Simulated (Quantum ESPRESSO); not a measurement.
# E(M) of PrTe, part 2 of 2

Aim: the energy of PrTe as a function of the total spin moment of its primitive cell.

Quantum ESPRESSO 7.5; PBE with U = 6 eV on Pr f (atomic projectors); plane waves with SSSP 1.3 efficiency PBE potentials, no spin-orbit coupling.

So far. Step 4 (Moment fixed at 0.547 μB): After 150 cycles the residual stands at 0.0030, against 0.0035 at cycle 76 and a least value of 0.0022. The cap of 150 cycles in the input ended the loop.

## 5. Moment fixed at 1.094 μB

File pw.in:

```
&CONTROL
  calculation = 'scf'
  prefix = 'pwscf'
  outdir = './tmp'
  pseudo_dir = './pseudo'
  disk_io = 'nowf'
  tprnfor = .true.
  tstress = .true.
/
&SYSTEM
  ibrav = 0
  celldm(1) = 8
  nat = 2
  ntyp = 2
  ecutwfc = 50
  ecutrho = 400
  nbnd = 18
  occupations = 'smearing'
  smearing = 'fd'
  degauss = 0.02204959
  nspin = 2
  starting_magnetization(1) = 0.0842
  starting_magnetization(2) = 0
  tot_magnetization = 1.094
/
&ELECTRONS
  conv_thr = 4d-09
  electron_maxstep = 150
  mixing_beta = 0.3
/
ATOMIC_SPECIES
Pr    140.9077 Pr.paw.z_13.atompaw.wentzcovitch.v1.2.upf
Te    127.6000 Te_pbe_v1.uspp.F.UPF
CELL_PARAMETERS alat
   0.0000000000000    0.7461111171554    0.7461111171554
   0.7461111171554    0.0000000000000    0.7461111171554
   0.7461111171554    0.7461111171554    0.0000000000000
ATOMIC_POSITIONS crystal
Pr      0.0000000000    0.0000000000    0.0000000000
Te      0.5000000000    0.5000000000    0.5000000000
K_POINTS automatic
6 6 6 0 0 0
HUBBARD {atomic}
U Pr-4f 6.0000
```

Started as:

```bash
$ OMP_NUM_THREADS=1 mpirun -n 2 pw.x -nk 2 -in pw.in > pw.out
```

What it wrote:

```text
     [... lines left out ...]
Program PWSCF v.7.5 starts
     [... lines left out ...]
     number of atoms/cell      =            2
     [... lines left out ...]
     number of electrons       =        19.00 (up:  10.05, down:   8.95)
     number of Kohn-Sham states=           18
     kinetic-energy cutoff     =      50.0000  Ry
     charge density cutoff     =     400.0000  Ry
     scf convergence threshold =      4.0E-09
     [... lines left out ...]
     48 Sym. Ops., with inversion, found
     [... lines left out ...]
     number of k points=    16  Fermi-Dirac smearing, width (Ry)=  0.0220
     [... lines left out ...]
     iteration # 17     ecut=    50.00 Ry     beta= 0.30
     [... lines left out ...]
     Magnetic moment per site  (integrated on atomic sphere of radius R)
     atom   1 (R=0.308)  charge= 10.5347  magn=  1.6237
     atom   2 (R=0.308)  charge=  4.4728  magn= -0.0995
     [... lines left out ...]
     Tr[ns(  1)] (up, down, total) =   2.03325  0.09797  2.13122
     [... lines left out ...]
     the spin up/dw Fermi energies are     9.7555   11.3950 ev
!    total energy              =    -534.74953965 Ry
     estimated scf accuracy    <          2.1E-09 Ry
     smearing contrib. (-TS)   =      -0.10591830 Ry
     [... lines left out ...]
     total magnetization       =     1.09 Bohr mag/cell
     absolute magnetization    =     2.34 Bohr mag/cell
     convergence has been achieved in  17 iterations
     [... lines left out ...]
     Total force =     0.000000     Total SCF correction =     0.000000
     [... lines left out ...]
          total   stress  (Ry/bohr**3)                   (kbar)     P=       28.37
     [... lines left out ...]
```

The job ended after 84 s (2 MPI ranks of Arm Neoverse V1, shared host; peak memory 0.7 GiB).

Read from the output:

| Quantity | Value |
| --- | --- |
| magnetization | 1.094 μB |
| absolute magnetization | 2.337 μB |
| half the difference of the two Fermi energies | -819.8 meV |
| largest moment | 1.624 μB |

## 6. A faulty input

As a test, an input with a fault in it is run.

File pw.in:

```
&CONTROL
  calculation = 'scf'
  prefix = 'pwscf'
  outdir = './tmp'
  pseudo_dir = './pseudo'
  disk_io = 'nowf'
  tprnfor = .true.
  tstress = .true.
/
&SYSTEM
  ibrav = 0
  nat = 2
  ntyp = 2
  ecutwfc = 50
  ecutrho = 400
  nbnd = 17
  occupations = 'smearing'
  smearing = 'fd'
  degauss = 0.02204959
  nspin = 2
  starting_magnetization(1) = 0.1538
  starting_magnetization(2) = 0
/
&ELECTRONS
  conv_thr = 2d-19
  electron_maxstep = 60
  mixing_beta = 0.3
/
ATOMIC_SPECIES
Pr    140.9077 Pr.paw.z_13.atompaw.wentzcovitch.v1.2.upf
Te    127.6000 Te_pbe_v1.uspp.F.UPF
CELL_PARAMETERS angstrom
   0.0000000000    3.1586000000    3.1586000000
   3.1586000000    0.0000000000    3.1586000000
   3.1586000000    3.1586000000    0.0000000000
ATOMIC_POSITIONS crystal
Pr      0.0000000000    0.0000000000    0.0000000000
Te      0.5000000000    0.5000000000    0.5000000000
K_POINTS automatic
6 6 6 0 0 0
HUBBARD {atomic}
U Pr-4f 6.0000
```

What it wrote:

```text
     [... lines left out ...]
Program PWSCF v.7.5 starts
     [... lines left out ...]
     number of atoms/cell      =            2
     [... lines left out ...]
     number of electrons       =        19.00
     number of Kohn-Sham states=           17
     kinetic-energy cutoff     =      50.0000  Ry
     charge density cutoff     =     400.0000  Ry
     scf convergence threshold =      2.0E-19
     [... lines left out ...]
     48 Sym. Ops., with inversion, found
     [... lines left out ...]
     number of k points=    16  Fermi-Dirac smearing, width (Ry)=  0.0220
     [... lines left out ...]
     iteration # 58     ecut=    50.00 Ry     beta= 0.30
     [... lines left out ...]
[key lines of the parts left out:]
total energy              =    -534.79292362 Ry
total magnetization       =     2.43 Bohr mag/cell
```

Elapsed: 4 min, on 2 MPI ranks; peak memory 0.7 GiB.

Residual by cycle:

cycle, log10 residual and a bar from the least value:
```
        1       -0.1 #############################
        6        0.2 ##############################
       11       -2.9 ########################
       16       -5.6 ###################
       21       -6.3 ##################
       26      -10.1 ##########
       32      -12.4 ######
       37      -14.8 #
       42      -13.9 ###
       47      -14.6 ##
       52      -15.6 
       57      -15.0 #
```

The run was cut off at its time limit.

After 57 cycles the residual stands at 1.0e-15.

The fault put into the input: a threshold that can't be met.

## 7. E(M)

The runs not shown differ in the target, the start and the number of states alone. The point at 2.43 μB is the free run, entered with slope zero.

The energy over the lowest by total spin moment:

```tsv
total spin moment (μB a cell)	energy over the lowest (meV a cell)
0.00	1390
1.09	590
1.64	219
2.19	22.1
2.43	0
2.73	39.8
3.28	485
```

The dE/dM by total spin moment:

```tsv
total spin moment (μB a cell)	dE/dM (meV/μB)
0.00	-202
1.09	-820
1.64	-527
2.19	-181
2.43	0
2.73	283
3.28	1298
```

Table of largest site moment by total spin moment:

```tsv
total spin moment (μB a cell)	largest site moment (μB)
0.00	0.170
1.09	1.62
1.64	1.92
2.19	2.17
2.43	2.27
2.73	2.39
3.28	2.56
```

## 8. Outcome

```yaml
moment_of_the_free_run: 2.43 μB a cell
energy_at_zero_total_moment_compensated: 1390 meV a cell over the lowest
delta_e_delta_m2_from_the_lowest_point_to_2p73_and_to_2p19_mu_b: 431 and 373 meV/μB²
```

At zero total moment the cell is still polarised: the largest site moment is 0.17 μB and the absolute magnetization 0.46 μB. The points show one minimum alone. No converged point was had at 0.547 μB. The cell holds one seeded atom, so opposed orders, which may lie lower, cannot form in it. Open 4f shells have many stationary orbital fillings, so the state need not be the lowest, and spin-only moments miss the orbital part. Energies are free energies at an electronic temperature of 3480 K, which lowers moments and differences where the moments are itinerant.

[Logs and program files are shortened in this print: banners, set-up blocks, solver, clock and traceback lines can be left out without a mark of their own.]

[Logs are printed without paths, hosts, clocks, repeated set-up lines and the standing remarks that a program may print on its own settings, such as how far it seeks lower states.]

[Hosts, paths, dates, database ids (printed as entryN), source tags and the programs' standing remarks are cut or masked in the printed files.]

[Where a cell is said to come from a database of computed structures, the database is the Materials Project.]
